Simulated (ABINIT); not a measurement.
# K2Te: shift of the fundamental gap against temperature, fitted and tested on a withheld row

The database entry behind the starting cell differs from later determinations by our own check (0.1 to 0.3 % short, probably kX units), so it need not match the best structure at ambient conditions.

System: K2Te, 2 K and 1 Te in the cell, space group Fm-3m. Cell as run: a = 5.603, b = 5.603, c = 5.603 Å, angles 60.0, 60.0, 60.0°, 3 atoms. From the study “Zero-point renormalisation of the gap of K2Te by perturbation theory”.

Method: DFT LDA, scalar-relativistic, plane waves, PseudoDojo norm-conserving pseudopotentials (ABINIT 10.8.3). Settings shared by all rows: cutoff 41 Ha, 12×12×12 k-mesh, fixed occupations, 2×2×2 q-mesh, fine mesh 12×12×12, 27 bands, sternheimer 1, zcut 0.01 eV, froehlich correction on. The last refinement of the mesh changed the shift by +13 meV, so the sum is not converged. Without the analytic Fröhlich term at the zone centre the densest mesh gives -112 meV against -172 meV with it. The difference is the size of the analytic term on this mesh. Spin–orbit coupling is left out, which can shift and split bands of the heavier elements.

Non-adiabatic Allen-Heine-Cardona theory, fixed cell.

Results; the value marked ? is withheld:

| temperature (K) | shift of the fundamental gap (meV) |
| --- | --- |
| 0 | -172 |
| 100 | ? |
| 200 | -300 |
| 300 | -389 |
| 400 | -479 |
| 500 | -571 |
| 600 | -661 |
| 700 | -753 |
| 800 | -844 |

What shift of the fundamental gap should the row at temperature = 100 K hold? Fit a suitable law to the other rows.

**Law.** In a one-oscillator model the gap shift follows the Bose–Einstein number n = 1/(exp(Θ/T) − 1). A scan over Θ on the fitted rows gives the least misfit at Θ = 140 K, and the rest is a straight line in n. In symbols, ΔE = c0 + c1 n, with shift of the fundamental gap in meV.

**Fit.** Least squares on 8 rows: the means are 2.71247 for n and -521.125 for the value; the sums about the means are Sxx = 22.4334 and Sxy = -2881.35. So c1 = Sxy/Sxx = -128.44 and c0 = -521.125 − c1 × 2.71247 = -172.74.

| temperature (K) | n | computed | fit | computed − fit |
| --- | --- | --- | --- | --- |
| 0 | 0 | -172 | -172.7 | 0.7 |
| 200 | 0.98643 | -300 | -299.4 | -0.6 |
| 300 | 1.6816 | -389 | -388.7 | -0.3 |
| 400 | 2.3863 | -479 | -479.2 | 0.2 |
| 500 | 3.0947 | -571 | -570.2 | -0.8 |
| 600 | 3.8051 | -661 | -661.5 | 0.5 |
| 700 | 4.5167 | -753 | -752.9 | -0.1 |
| 800 | 5.2289 | -844 | -844.3 | 0.3 |

An adiabatic single oscillator would have c0 = c1/2 = -64.2 meV; the fit has c0 = -173 meV. The two need not agree: several modes take part, and in a polar crystal a non-adiabatic part adds to the shift at all temperatures.

**Prediction.** At temperature = 100 K, n = 0.32731, so the law predicts -214.8 meV. The computed value is -216 meV, 1.2 below the prediction (0.6 % of it). The row lies between fitted rows, so this is an interpolation. The miss is 2.5 times the rms residual of the fit, 0.5.

Wall times in the study that this comes from, which may hold more runs than are used here (ABINIT, LDA, K2Te, 3 atoms, cutoff 41 Ha, q-mesh 2×2×2), all on 4 MPI ranks of Arm Neoverse V2, shared host:

| run | k-mesh | dense mesh | wall time |
| --- | --- | --- | --- |
| phonons and first-order potentials by linear response | 4×4×4 | – | 13 min |
| electron-phonon self-energy | 12×12×12 | 12×12×12 | 6 min |

Each time is that of one step. Some steps read the files of earlier runs, which need not all be listed here.

[Hosts, paths, dates, database ids (printed as entryN), source tags and the programs' standing remarks are cut or masked in the printed files.]
